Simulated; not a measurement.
# Ca_Al (+1) in a 80-atom cell of Al2O3 (R-3c), part 2 of 2

One charge state (+1) of a substitutional impurity in Al2O3 (R-3c), run in a cell of 80 host atoms with 1 Al taken out and 1 Ca put in.

Plane-wave PAW DFT, PBEsol; relaxation and single points of a defect supercell at fixed charge in a uniform background.

So far. Step 2 (Relaxing the atoms, PBEsol): After 80 cycles the residual stands at 0.020, against 0.020 at cycle 41 and a least value of 0.0019. The cap of 80 cycles in the input ended the loop.

## Step 4: Single point

Level of this step: plane-wave PAW DFT, PBEsol; single point of a charged defect supercell on the structure relaxed with PBEsol; PAW set soft_1.

The relaxed structure is kept and the sampling changed to a 2×2×2 shifted mesh. This run also reports how far each state near the gap is spread.

The sampling is now a 2×2×2 shifted mesh.

qp1.point/input.yaml reads:

```yaml
crystal:
  checkpoint: "../qp1.relax_smeared.run"
  host: checkpoint
total_charge: 1
basis:
  ecutwfc: 420
  xc_grid: 2
hamiltonian:
  xc: pbesol
  pseudopotentials: { kind: paw, paw: { folder: soft_1 }, xc_functional: pbe }
kpoints:
  mp_grid: { grid: [2, 2, 2], shift: [0.5, 0.5, 0.5] }
scf:
  occupations: { method: fermi_dirac, width: 0.01 }
  max_iter: 80
output:
  forces: true
  eigenvalues: true
  charged_corrections:
    epsilon: [3.29, 3.29, 3.26]
    static_epsilon: [9.66, 9.66, 11.75]
    defect_position: [0.426023, 0.426023, 0.426023]
  eigenstates: { localisation: true }
  populations: true
  band_densities: [{ bands: [v1, v1] }, { bands: [c1, c1] }]
  write_density: true
  write_potential: true
  volumetric_format: npy
checkpoint:
  read: "../qp1.relax_smeared.run"
  write: "../qp1.point.run"
  compress: false
  write_wavefunctions: false
  write_every: 100000
```

On the command line:

```bash
dft run input.yaml --threads 4 --pin off --max-ram 7536MiB --backend cpu --events-out ev --progress --plain --runs-dir out
```

Numbers of over 12 decimals in the logs are rounded to 6 here.

What it wrote:

```text
[...]
crystal.checkpoint: the structure is that of <dir>, a `relax` run, at its step 7: its result, under pbesol at a charge of 1 e; 80 atoms read, 0 with a starting moment; crystal.structure_sha256 for this input is
[...]
Crystal: 80 atoms, lattice volume = 684.717 Å³
Basis set: ecut = 420 eV, 13355 PW (Γ), exchange–correlation on 144×144×144 points (8 copies of the dense FFT grid, shifted against one another)
Bands: 275, of which v1, the nominal top of the filled ones, is band 195 counted from 1 (194 counted from 0)
Symmetry: 1 space group operations
[...]
k-points: 4 of 8 (time reversal used)
[...]
Stability of the state it starts from, as read at its close in the unpolarized treatment: not read negative (Ritz values of 1 − χ₀K, real part plus size of imaginary part, from 1.2 to 2.8, by its mixing steps under no symmetry)
[...]
iter 1 solved again at ethr=4.28e-6 eV; its pass at ethr=3.10e-3 eV (dr2=1.67e-2 eV) is discarded
[...]
SCF iter   7: F=-45103.487329 eV  HF=-45103.487329 eV  |F-HF|=3.44e-8  |Δ(HF+E_count)|=   2.79e-8  Δρ=2.51e-6  dr2=4.67e-8  ethr=2.56e-11  ⟨swp⟩=19.2  Hψ=8023  notcnv=0
SCF 1 converged in 7 iterations: F = -45103.487329 eV  dr2 = 4.67e-8
[...]
SCF converged after 7 iterations
Free energy (F): -45103.487329 eV
[...]
Internal energy: -45103.475793 eV  (E = F + TS)
E sigma→0 (E₀):  -45103.481561 eV
Entropy (-TS):   -0.011537 eV (-0.144 meV/atom)
Fermi energy:    7.694250 eV
[...]
--- Forces (eV/Å), atoms counted from 1 ---
  atom   1  Al    -0.00075260     0.00012158     0.10165156
  atom   2  Ca     0.00089757     0.00186780    -0.07039081
  [... 15 atoms left out ...]
  atom  18  O     -0.02175240    -0.04508992    -0.00880573
  [... 1 atom left out ...]
  atom  20  O     -0.02313364     0.01848571     0.01398238
  [... 4 atoms left out ...]
  atom  25  O     -0.02814335     0.04125647    -0.00864232
  atom  26  O      0.02723385     0.01206294     0.01365320
  [... 6 atoms left out ...]
  atom  33  Al    -0.00544828     0.01390063     0.00065051
  [... 13 atoms left out ...]
  atom  47  O      0.05044422     0.00340927    -0.00809022
  [... 1 atom left out ...]
  atom  49  O     -0.00449401    -0.03018936     0.01357227
  [... 13 atoms left out ...]
  atom  63  Al     0.01697342    -0.00243469    -0.00299347
  [... 17 atoms left out ...]
  max |Σ_I F_I| component: 8.23e-5 eV/Å
[...]
F Makov-Payne    = n/a  (the rows are of the electrons' constant alone; dft place-levels tells what screens the charge)
[...]
--- Band table (eV) ---
[...]
[... further k-points left out ...]
--- Löwdin populations: 80 sites ---
  site symbol       q [e]
     0     Al      1.7768
     1     Ca      8.1251
  [... 15 atoms left out ...]
    17      O      6.7841
  [... 1 atom left out ...]
    19      O      6.7964
  [... 4 atoms left out ...]
    24      O      6.7840
    25      O      6.7967
  [... 6 atoms left out ...]
    32     Al      1.7696
  [... 13 atoms left out ...]
    46      O      6.7839
  [... 1 atom left out ...]
    48      O      6.7966
  [... 13 atoms left out ...]
    62     Al      1.7696
  [... 17 atoms left out ...]
  spilling = 0.008192 (of n_electrons = 390.000000)
--- Band densities, each state counted as filled ---
  window                                       electrons  max residual (eV)  cut levels
  bands: [v1, v1]                               2.000000             4.7e-8           0
  bands: [c1, c1]                               2.000000             3.7e-7           0
```

It took 74 s on 4 threads of Arm Neoverse V1, shared host; peak memory 3.6 GiB; 4.7 min of CPU time.

Under PBEsol at a 2×2×2 shifted mesh the largest force component on this structure is 0.10 eV/Å, so it isn't at rest in these settings.

States next to the filling edge at the first k-point, on the run's own zero (eigenstates.tsv). The participation number counts the atoms that a state is spread over, of 80; bands count from 0.

```tsv
spin	band	energy (eV)	occupation	participation	largest share on	share
both	188	7.367	2.00	37.3	O49	0.06
both	189	7.376	2.00	32.7	O58	0.07
both	190	7.409	2.00	39.8	O59	0.04
both	191	7.463	2.00	34.3	O25	0.05
both	192	7.537	2.00	44.5	O6	0.04
both	193	7.568	2.00	17.6	O25	0.12
both	194	7.719	0.15	24.9	O26	0.07
both	195	7.758	0.00	21.1	O20	0.08
both	196	14.075	0.00	78.4	O38	0.02
both	197	15.529	0.00	75.7	Ca2	0.03
both	198	15.836	0.00	3.6	Ca2	0.52
```

Valence electrons by atom (Löwdin), nearest atoms first, with the excess over far atoms of the same element, which can also hold differences between inequivalent host sites (the log counts sites from 0):

```tsv
atom	distance from the centre (Å)	electrons	excess
Ca2	0.26	8.125	-
O25	2.09	6.784	0.022
O47	2.09	6.784	0.022
O18	2.09	6.784	0.022
O26	2.17	6.797	0.034
O20	2.18	6.796	0.034
O49	2.18	6.797	0.034
Al1	2.62	1.777	0.042
```

Electrostatic potential energy in the ac plane at fractional y = 0.426, through the centre, with atoms of Ca and O and Al within 0.45 Å of it. With pseudopotentials it is smooth inside the atoms' cores, unlike the true potential.

Values in eV, 13 rows by 16 columns, each cell a mean:
```
  6  13  13  11   9  -2   8   2   6  13  13  11   9  -2   8   2
 -2  11  11   7   5   6   0   1  -2  11  11   7   5   6   0   2
  5  11  12   6  -3   2   8   3   5  11  12   6  -4   2   8   2
-16   8  12  -6 -11   4   9 -10 -15   8  12   9  -3   2   9  -9
 -3   4   9   5 -16   0  11  10  -6   2   9   8 -20 -12  11  11
 13  12  10  11  10   5   4   9  12  11  10  10   6  -4   8  12
 11  14  13  12  10  -4 -23 -16   6  12  13  11   9  -3   0   1
  0  12  12   9   9   6 -16 -25 -13   9  12   9   7   2   4   8
 -1  10  11   5  -1   6   8  -3  -2   8  11   6   1   6   4  -2
 -2  11  12   9  -1  -1   9   0   3  11  12   9   0  -1   8  -4
-19   1  11   6 -16  -1  10  -2 -22   1  11   6 -16  -1  10   2
 11   9   9  10  -6 -13  11  13   8   7   9  10  -7 -13  11  13
 13  13  12  11   9   0   0   8  13  13  12  11   9   0   0   8
```
Columns run along a (10.3 Å; values clipped at the 3rd and 97th percentile), rows up along c (10.3 Å). Atoms in or near the plane, at fractional coordinates: Ca at (0.44, 0.44), O at (0.03, 0.22), O at (0.28, 0.13), Al at (0.42, 0.93), O at (0.03, 0.72), O at (0.24, 0.66), Al at (0.93, 0.43), O at (0.53, 0.21), O at (0.78, 0.13), Al at (0.92, 0.93), O at (0.53, 0.72), O at (0.78, 0.62).

Valence density in the ac plane at fractional y = 0.426, through the centre, with atoms of Ca and O and Al within 0.45 Å of it. It is the smooth field of the valence electrons, not physical close to the nuclei.

Values in e/Å³, 13 rows by 16 columns, each cell a mean:
```
0.2 0.1 0.1 0.4 0.5 0.2 0.1 0.1 0.2 0.1 0.1 0.4 0.4 0.2 0.1 0.1
0.2 0.2 0.1 0.3 0.6 0.4 0.2 0.1 0.2 0.2 0.1 0.3 0.7 0.4 0.2 0.1
0.4 0.1 0.2 0.3 0.3 0.2 0.3 0.6 0.3 0.1 0.1 0.2 0.3 0.2 0.3 0.7
2.7 0.5 0.3 1.6 2.0 0.4 0.3 1.9 2.6 0.5 0.2 0.6 1.1 0.4 0.3 1.8
1.4 0.9 0.2 0.8 2.6 1.1 0.2 0.4 1.7 0.9 0.2 0.6 3.2 2.2 0.3 0.4
0.1 0.2 0.1 0.1 0.3 0.5 0.4 0.1 0.1 0.2 0.1 0.1 0.6 1.3 0.5 0.1
0.1 0.1 0.2 0.3 0.2 0.8 3.5 2.5 0.3 0.1 0.2 0.3 0.2 0.2 0.2 0.1
0.2 0.2 0.2 0.5 0.6 0.4 2.6 5.1 1.7 0.1 0.1 0.5 0.7 0.3 0.1 0.1
0.2 0.1 0.1 0.2 0.4 0.3 0.2 0.8 0.7 0.1 0.1 0.2 0.4 0.3 0.3 0.3
1.3 0.2 0.1 0.3 0.4 0.2 0.3 1.1 0.9 0.2 0.1 0.3 0.4 0.2 0.4 1.4
2.9 1.0 0.2 0.8 2.6 1.1 0.3 1.4 3.4 1.0 0.2 0.8 2.7 1.1 0.2 1.0
0.4 0.5 0.2 0.3 1.8 2.2 0.4 0.2 0.6 0.7 0.2 0.3 1.9 2.2 0.4 0.1
0.1 0.1 0.1 0.2 0.2 0.4 0.3 0.1 0.1 0.1 0.1 0.1 0.2 0.5 0.3 0.1
```
Columns run along a (10.3 Å), rows up along c (10.3 Å). Atoms in or near the plane, at fractional coordinates: Ca at (0.44, 0.44), O at (0.03, 0.22), O at (0.28, 0.13), Al at (0.42, 0.93), O at (0.03, 0.72), O at (0.24, 0.66), Al at (0.93, 0.43), O at (0.53, 0.21), O at (0.78, 0.13), Al at (0.92, 0.93), O at (0.53, 0.72), O at (0.78, 0.62).

From the caveats of place-levels on the PBEsol run of this state at a 2×2×2 shifted mesh, each cut to its opening words:

- charge +1: it parts from the run at its places by a charge that spreads by about 2.5 Å along one vector (1.4 Å or more is wide), by its potential at epsilon [3.29, 3.29, [...]
- charge +1: its alignment with the host at atomic sites is doubtful: the mean over the far sites moves by -0.0545 eV from their farther parts to their nearer, more than [...]
- charge +1: its displacements don't fall off away from the defect: farther atoms stand 0.019 Å off the host's places

## Step 5: What came out

```json
{"charge": "+1", "total moment": "none, the run has no spin polarisation", "energy over the lowest state of this charge, uncorrected": "0.09 eV", "energy gained in the first finished relaxation of this state as set up": "5.91 eV, from the randomly displaced start", "largest displacement from the ideal sites": "0.33 Å", "neighbours of Ca2": "O 2.08, O 2.08, O 2.08, O 2.27, O 2.27, O 2.27 Å", "correction by place-levels, image charge and alignment (PBEsol)": "0.28 eV", "move of Ca2 off its site": "0.26 Å", "states at the filling edge": "filled in part"}
```

In words: At charge +1 the cell relaxes by 5.91 eV from its start (a figure that depends in part on that start) in its first finished relaxation; after the last one (PBEsol) atoms stand up to 0.33 Å from the ideal sites. place-levels (PBEsol) holds charge +1 at 2 μB (lowest) and 0 μB (0.09 eV over the lowest), and puts (+1/0) at 0.02 eV above the valence top, with a gap of 6.04 eV. Another run of this charge, with another spin or start, lies 0.09 eV lower under PBEsol at a 2×2×2 shifted mesh, a margin that sampling or further relaxation can turn. The energy fell by 5.914 eV from the randomly displaced start; against the sites as typed, O20 ends farthest off, by 0.33 Å, once the mean shift is taken out. Under PBEsol at a 2×2×2 shifted mesh, some levels at the filling edge are filled in part, under a smearing of 0.01 eV. Fixed occupations did not converge here, and a width of 0.01 eV did. Keep in mind: PBEsol makes the gap too small and tends to spread out bound carriers; force components of up to 0.10 eV/Å remain in a run at the final settings.

[Logs are printed without paths, hosts, clocks, repeated set-up lines and the standing remarks that a program may print on its own settings, such as how far it seeks lower states.]

[Hosts, paths, dates, database ids (printed as entryN), source tags and the programs' standing remarks are cut or masked in the printed files.]

[A defect's name tells the site on which it was built; relaxed atoms can leave that site.]

[For some hosts the program warned that the k-mesh of the response run may be too coarse for force constants and the static dielectric constant; such warnings are not shown here.]
